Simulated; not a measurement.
# What other settings do to the phonons of NaCl (Fm-3m), part 2 of 2

Which inputs matter for the phonons of NaCl (Fm-3m), and which break the run?

DFT PBEsol, scalar-relativistic, plane waves, PAW.

So far, highest frequency on the path or at a solved wavevector (cm⁻¹): step 2 (phonons on a q mesh) 255.

The database entry behind the starting cell differs from later determinations by our own check (an axis about 0.4 % short against later determinations), so it need not match the best structure at ambient conditions.

### 4. Test: Fermi-Dirac smearing 0.25 eV

The change under test: Fermi-Dirac smearing 0.25 eV. Smearing changes how the states near the Fermi level or the gap screen a displacement. Against the base run the input also has a 2×2×2 q mesh and no Raman tensors.

File input.yaml:

```yaml
crystal:
  lattice:
    - [0.0, 2.8009762142, 2.8009762142]
    - [2.8009762142, 0.0, 2.8009762142]
    - [2.8009762142, 2.8009762142, 0.0]
  atoms:
    - { symbol: Na, position: [0.0, 0.0, 0.0] }
    - { symbol: Cl, position: [0.5, 0.5, 0.5] }
kpoints:
  mp_grid: { grid: [8, 8, 8] }
hamiltonian:
  xc: pbesol
scf:
  occupations: { method: fermi_dirac, width: 0.25 }
output:
  eigenvalues: true
phonons:
  method: dfpt
  dielectric: true
  rigid_motions: translations
  qmesh: [2, 2, 2]
  temperatures: { t_max: 1000, t_step: 50 }
  qpath:
    path:
      - [[0.0, 0.0, 0.0], [0.5, 0.0, 0.5], [0.625, 0.25, 0.625]]
      - [[0.375, 0.375, 0.75], [0.0, 0.0, 0.0], [0.5, 0.5, 0.5], [0.5, 0.25, 0.75], [0.5, 0.0, 0.5]]
    npoints: 10
```

On the command line:

```console
> dft run input.yaml --threads 4 --pin off --max-ram 7168MiB --backend cpu --events-out ev --progress --plain --runs-dir out
```

Numbers of over 12 decimals in the logs are rounded to 6 here.

The log of the run:

```text
band count auto-derived: 13 (N_el = 16.0; filled up to band 8; 12 by the electrons, moments and atoms)
Engine: dft, aarch64-unknown-linux-gnu
Pseudopotentials: kind: paw
Pseudopotential: Na, paw, valence charge 9, recommended cutoff 420 eV (normal), Na.paw
Pseudopotential: Cl, paw, valence charge 7, recommended cutoff 420 eV (normal), Cl.paw
Functional definition: PBEsol
  exchange = pbesol_x
  correlation = pbesol_c
Crystal: 2 atoms, lattice volume = 43.950 Å³
Basis set: ecut = 420 eV, 869 PW (Γ), exchange–correlation on 54×54×54 points (8 copies of the dense FFT grid, shifted against one another)
Bands: 13, of which v1, the nominal top of the filled ones, is band 8 counted from 1 (7 counted from 0)
Symmetry: 48 space group operations
k-points: 59 of 512 (irreducible under 8 space group operations, time reversal used)
Non-local potential: Na, projectors of the file, l = 0: 3, l = 1: 2, l = 2: 1
Non-local potential: Cl, projectors of the file, l = 0: 2, l = 1: 2, l = 2: 2
PAW form: soft (Blöchl's): semilocal exchange-correlation on the pseudo side does not see the compensation charge
PAW frozen core: Na, regenerated for the run's functional, and the local potential with it (the file was generated under x = pbe(κ = 0.804, μ = 0.219515), c = pbe(β = 0.066725))
PAW frozen core: Cl, regenerated for the run's functional, and the local potential with it (the file was generated under x = pbe(κ = 0.804, μ = 0.219515), c = pbe(β = 0.066725))
PAW one-centre angular grid: Na, 110 points (default); XC on 64 Gauss nodes
PAW one-centre angular grid: Cl, 110 points (default); XC on 64 Gauss nodes
Initial density: superposition of atomic densities (neutral atoms: chi_scale 0, normalization atom), corrected by the library's trained network
Initial wavefunctions: pseudopotential atomic-orbital guess
Functional: x = pbesol(κ = 0.804, μ = 0.123457), c = pbesol(β = 0.046)
SCF iter   1: F=—  HF=-2540.289516 eV  |F-HF|=—  |Δ(HF+E_count)|=         —  Δρ=2.89e-3  dr2=4.06e-3  ethr=1.77e-3  ⟨swp⟩=5.1  Hψ=4091  notcnv=0
preconditioner: auto → none  [insulator: Δε(μ)=4.955 eV  Ē_g=21.525 eV  σ=0.250 eV  W_gap=1.00  n_scr=14 (ndim 8)  ℏωp=21.0 eV  f_vac=0.028  D(μ)=0.00/eV (n_scr^D=0)  ε∞_Penn≈1.9]
SCF iter   2: F=—  HF=-2540.286838 eV  |F-HF|=—  |Δ(HF+E_count)|=   2.68e-3  Δρ=1.21e-3  dr2=7.86e-4  ethr=2.54e-5  ⟨swp⟩=2.8  Hψ=1661  notcnv=0
SCF iter   3: F=—  HF=-2540.286759 eV  |F-HF|=—  |Δ(HF+E_count)|=   7.89e-5  Δρ=6.77e-4  dr2=2.64e-4  ethr=4.91e-6  ⟨swp⟩=2.2  Hψ=1047  notcnv=0
SCF iter   4: F=—  HF=-2540.286662 eV  |F-HF|=—  |Δ(HF+E_count)|=   9.75e-5  Δρ=1.02e-4  dr2=2.38e-6  ethr=1.65e-6  ⟨swp⟩=2.0  Hψ=994  notcnv=0
SCF iter   5: F=—  HF=-2540.286667 eV  |F-HF|=—  |Δ(HF+E_count)|=   5.46e-6  Δρ=7.95e-5  dr2=4.91e-6  ethr=1.49e-8  ⟨swp⟩=2.0  Hψ=1239  notcnv=0
SCF iter   6: F=—  HF=-2540.286658 eV  |F-HF|=—  |Δ(HF+E_count)|=   8.73e-6  Δρ=2.41e-5  dr2=4.58e-7  ethr=1.49e-8  ⟨swp⟩=2.0  Hψ=988  notcnv=0
SCF iter   7: F=—  HF=-2540.286664 eV  |F-HF|=—  |Δ(HF+E_count)|=   5.22e-6  Δρ=3.92e-6  dr2=1.21e-8  ethr=2.86e-9  ⟨swp⟩=2.0  Hψ=947  notcnv=0
SCF iter   8: F=-2540.286664 eV  HF=-2540.286664 eV  |F-HF|=4.00e-11  |Δ(HF+E_count)|=   2.76e-9  Δρ=2.86e-7  dr2=6.88e-11  ethr=1.00e-12  ⟨swp⟩=5.0  Hψ=3537  notcnv=0
SCF 1 converged in 8 iterations: F = -2540.286664 eV  dr2 = 6.88e-11
[...]
Step failed. What follows is not a result of the run: it is the report of the last solve that finished, which converged after 8 SCF iterations.
Free energy (F): -2540.286664 eV
Harris-Foulkes:  -2540.286664 eV  (|F-HF|=4.00e-11)
Internal energy: -2540.286638 eV  (E = F + TS)
E sigma→0 (E₀):  -2540.286651 eV
Entropy (-TS):   -0.000025 eV (-0.013 meV/atom)
Fermi energy:    4.254427 eV
--- Per-component energies (eV) ---
  E_band       = -231.448305
  E_kinetic    = 282.627160
  E_local      = -1519.373457  (includes V_loc(G=0)·N_el)
  E_nonlocal   = 144.823229
  E_hartree    = 534.340547
  E_xc         = -145.002217
  E_vxc        = -171.859423  (∫ρ·V_xc dr)
  E_paw        = -895.323251  (= ΣΔE_a)
  E_vpaw       = -36.347091  (= ΣTr[D̂ρ^β])
  E_aug_tail   = 0.000080  (compensation charges beyond the density's cutoff)
  E_ewald      = -942.511856
  E_core_change = 0.133126  (= ΣΔE_core)
  E_smearing   = -0.000025  (= −TS)
  E_closure    = 0.000000  (closes the sum)
  Σ components = -2540.286664   (vs F -2540.286664, Δ=0.00e0)
--- Band table (eV; the first three rows and the last of 59) ---
  k-point 0: bands = [... 4 lower, -11.4846, 1.2035, 1.2035, 1.2035, 6.2142, 12.1177, 12.1177, 12.1177, ... 1 higher]
  k-point 1: bands = [... 4 lower, -11.4340, 0.8109, 1.1600, 1.1600, 6.7262, 11.5801, 12.3139, 12.3139, ... 1 higher]
  k-point 2: bands = [... 4 lower, -11.3083, 0.0429, 1.0587, 1.0587, 7.7004, 11.0611, 12.4220, 12.4220, ... 1 higher]
  k-point 58: bands = [... 4 lower, -11.0522, -0.0553, -0.0553, 0.4077, 9.9991, 10.7471, 10.7471, 12.4767, ... 1 higher]
End of that report.
Error: Γ-DFPT ε∞ and Z* are undefined for a ground state with partly filled bands, as here, since free carriers in a crystal screen a static homogeneous field. In a gapped crystal the cause is smearing tails, as with the default Fermi–Dirac width of 0.1 eV at gaps under some 2 eV. If the crystal has a gap, set `scf.occupations.method: fixed`, or, in a phonon run without `phonons.dynamical_quadrupoles`, leave `phonons [...]
```

Elapsed: 1.7 s, on 4 threads of Arm Neoverse V2, shared host; peak memory 0.29 GiB.

The run ended with an error after its SCF cycle had converged; no result of it is taken.

### 5. Test: first element's mass doubled

The change under test: first element's mass doubled. Force constants stay, and frequencies scale with the masses. Against the base run the input also has a 2×2×2 q mesh and no Raman tensors.

Changes to input.yaml since step 4:

```diff
@@ -13,3 +13,3 @@
 scf:
-  occupations: { method: fermi_dirac, width: 0.25 }
+  occupations: { method: fixed }
 output:
@@ -27 +27,2 @@
     npoints: 10
+  masses: [{ species: Na, mass: 45.98 }]
```

The log of the run:

```text
[...]
Crystal: 2 atoms, lattice volume = 43.950 Å³
Basis set: ecut = 420 eV, 869 PW (Γ), exchange–correlation on 54×54×54 points (8 copies of the dense FFT grid, shifted against one another)
Bands: 12, of which v1, the nominal top of the filled ones, is band 8 counted from 1 (7 counted from 0)
Symmetry: 48 space group operations
k-points: 59 of 512 (irreducible under 8 space group operations, time reversal used)
[...]
SCF iter   1: F=—  HF=-2540.289543 eV  |F-HF|=—  |Δ(HF+E_count)|=         —  Δρ=2.85e-3  dr2=3.84e-3  ethr=1.77e-3  ⟨swp⟩=4.9  Hψ=3591  notcnv=0  defer=97
[...]
SCF iter   8: F=-2540.286662 eV  HF=-2540.286662 eV  |F-HF|=5.23e-11  |Δ(HF+E_count)|=   1.27e-9  Δρ=3.22e-7  dr2=8.09e-11  ethr=1.00e-12  ⟨swp⟩=5.8  Hψ=4258  notcnv=0
SCF 1 converged in 8 iterations: F = -2540.286662 eV  dr2 = 8.09e-11
[...]
SCF converged after 8 iterations
Free energy (F): -2540.286662 eV
[...]
Internal energy: -2540.286662 eV  (E = F + TS)
E sigma→0 (E₀):  -2540.286662 eV
Fermi energy:    1.203484 eV
[...]
--- Band table (eV; the first three rows and the last of 59) ---
  k-point 0: bands = [... 4 lower, -11.4846, 1.2035, 1.2035, 1.2035, 6.2142, 12.1177, 12.1177, 12.1177]
  k-point 1: bands = [... 4 lower, -11.4340, 0.8109, 1.1601, 1.1601, 6.7262, 11.5801, 12.3139, 12.3139]
  k-point 2: bands = [... 4 lower, -11.3083, 0.0429, 1.0587, 1.0587, 7.7004, 11.0611, 12.4220, 12.4220]
  k-point 58: bands = [... 4 lower, -11.0522, -0.0553, -0.0553, 0.4077, 9.9991, 10.7471, 10.7471, 12.4767]
[...]
ASR residual: 3.589e-4 → 0.000e0 eV/Å²; symmetrization residual: 2.549e-6 eV/Å²
  ASR residual per site (eV/Å²): 1.60e-5 3.59e-4
  Γ frequencies (cm⁻¹): 0.00 0.00 0.00 138.87 138.87 138.87
  ε∞ (high-frequency dielectric tensor):
        2.566206    -0.000000    -0.000000
        0.000000     2.566206    -0.000000
        0.000000     0.000000     2.566206
  ε⁰ (static dielectric tensor: ions relaxed, cell fixed):
        6.023570    -0.000000    -0.000000
        0.000000     6.023570    -0.000000
       -0.000000    -0.000000     6.023570
  ε⁰ − ε∞ (ionic part):
        3.457364    -0.000000    -0.000000
       -0.000000     3.457364    -0.000000
       -0.000000    -0.000000     3.457364
[...]
Born effective charges Z* (e; rows j = field, columns β = displacement):
    site 0:
         1.09181    0.00000   -0.00000
        -0.00000    1.09181   -0.00000
        -0.00000   -0.00000    1.09181
    site 1:
        -1.09181   -0.00000    0.00000
         0.00000   -1.09181    0.00000
         0.00000    0.00000   -1.09181
  Z* charge neutrality: 1.885e-5 e pre-enforcement
[...]
optical modes at Γ without the LO–TO term, one row a degenerate level:
      ω (cm⁻¹)  modes    IR ((D/Å)²/amu)
        138.87      3             4.1217
  optical modes at Γ + LO–TO along q̂ = [1.0000, 0.0000, 0.0000]:
      ω (cm⁻¹)  modes    IR ((D/Å)²/amu)
        138.87      2             2.7478
        212.76      1             1.3739
  optical modes at Γ + LO–TO along q̂ = [0.0000, 1.0000, 0.0000]:
      ω (cm⁻¹)  modes    IR ((D/Å)²/amu)
        138.87      2             2.7478
        212.76      1             1.3739
  optical modes at Γ + LO–TO along q̂ = [0.0000, 0.0000, 1.0000]:
      ω (cm⁻¹)  modes    IR ((D/Å)²/amu)
        138.87      2             2.7478
        212.76      1             1.3739
--- Phonons (arbitrary-q DFPT): 3 irreducible q on the 2×2×2 mesh ---
[...]
interpolated dispersion: 63 rows × 6 modes
[...]
```

It took 23 s on 4 threads; peak memory 0.47 GiB.

This step gave:

```yaml
sum_rule_residual_before_enforcement: 3.59e-4 eV/Å²
highest_frequency_on_the_path_or_at_a_solved_wavevector: 212.8 cm⁻¹
mean_frequency: 120 cm⁻¹
debye_temperature_second_moment: 233 K
logarithmic_mean_frequency: 113.3 cm⁻¹
highest_optical_mode_at_the_zone_centre_no_lo_to_term: 138.9 cm⁻¹
lowest_optical_zone_centre_mode: 138.9 cm⁻¹
top_of_the_zone_centre_spectrum_with_the_field: 212.8 cm⁻¹
lowest_mode_on_the_q_mesh_acoustic_modes_at_gamma_apart: 66.6 cm⁻¹
zero_point_energy_per_atom: 22.31 meV
heat_capacity_at_300_k: 24.20 J/(mol atoms K)
vibrational_entropy_at_300_k: 40.52 J/(mol atoms K)
```

Frequencies (cm⁻¹) solved at each irreducible wavevector; negative means imaginary. Frequencies by wavevector, by row:

```
q in reciprocal lattice units  star  mode 1  mode 2  mode 3  mode 4  mode 5  mode 6
                        0 0 0     1       0       0       0   138.9   138.9   138.9
                     0 0 -0.5     4    96.6    96.6   115.1   115.1   152.9   171.2
                  0 -0.5 -0.5     3    66.6    66.6   105.2   150.6   150.6   169.2
```

With first element's mass doubled the modes at Γ move by up to 27.5 cm⁻¹.

### 6. Test: Raman by displacements

The change under test: Raman by displacements. Against the base run the input also has a cap on SCF iterations.

input.yaml, the sections that differ from step 5:

```yaml
scf:
  occupations: { method: fixed }
  max_iter: 80
phonons:
  method: fd
  dielectric: true
  rigid_motions: translations
  supercell: [1, 1, 1]
  raman: true
# crystal, kpoints, hamiltonian, output: as in step 5
```

The log of the run:

```text
Error: invalid value for `phonons.raman`: set with method: fd — Raman tensors are formed of the response to a field inside a basis, which finite displacements do not solve; remove raman or use method: dfpt
```

Run time: 0.03 s. Hardware: 4 threads; peak memory 0.15 GiB.

The input was rejected at the start.

The program's message: “Error: invalid value for `phonons.raman`: set with method: fd — Raman tensors are formed of the response to a field inside a basis, which finite displacements do not solve; remove raman or use method: …”

The fault put into the input: Raman tensors asked of finite displacements.

### 7. Outcome

```
highest optical mode at the zone centre (no LO-TO term), base                         : 166 cm⁻¹
lowest optical zone-centre mode, base                                                 : 166 cm⁻¹
highest optical mode at the zone centre (no LO-TO term), response accuracy low        : 166 cm⁻¹
lowest optical zone-centre mode, response accuracy low                                : 166 cm⁻¹
highest optical mode at the zone centre (no LO-TO term), first element's mass doubled : 139 cm⁻¹
lowest optical zone-centre mode, first element's mass doubled                         : 139 cm⁻¹
```

Of the tests that ran, the largest move (27.5 cm⁻¹) comes with first element's mass doubled. With response accuracy low the modes at Γ move by less than 0.1 cm⁻¹. With Fermi-Dirac smearing 0.25 eV the run ended with an error. With first element's mass doubled the modes at Γ move by up to 27.5 cm⁻¹. With Raman by displacements the run was refused at the start: Raman tensors asked of finite displacements. These are harmonic frequencies at zero temperature: anharmonic shifts, linewidths and thermal expansion are left out.

[Logs are printed without paths, hosts, clocks, repeated set-up lines and the standing remarks that a program may print on its own settings, such as how far it seeks lower states.]

[Hosts, paths, dates, database ids (printed as entryN), source tags and the programs' standing remarks are cut or masked in the printed files.]
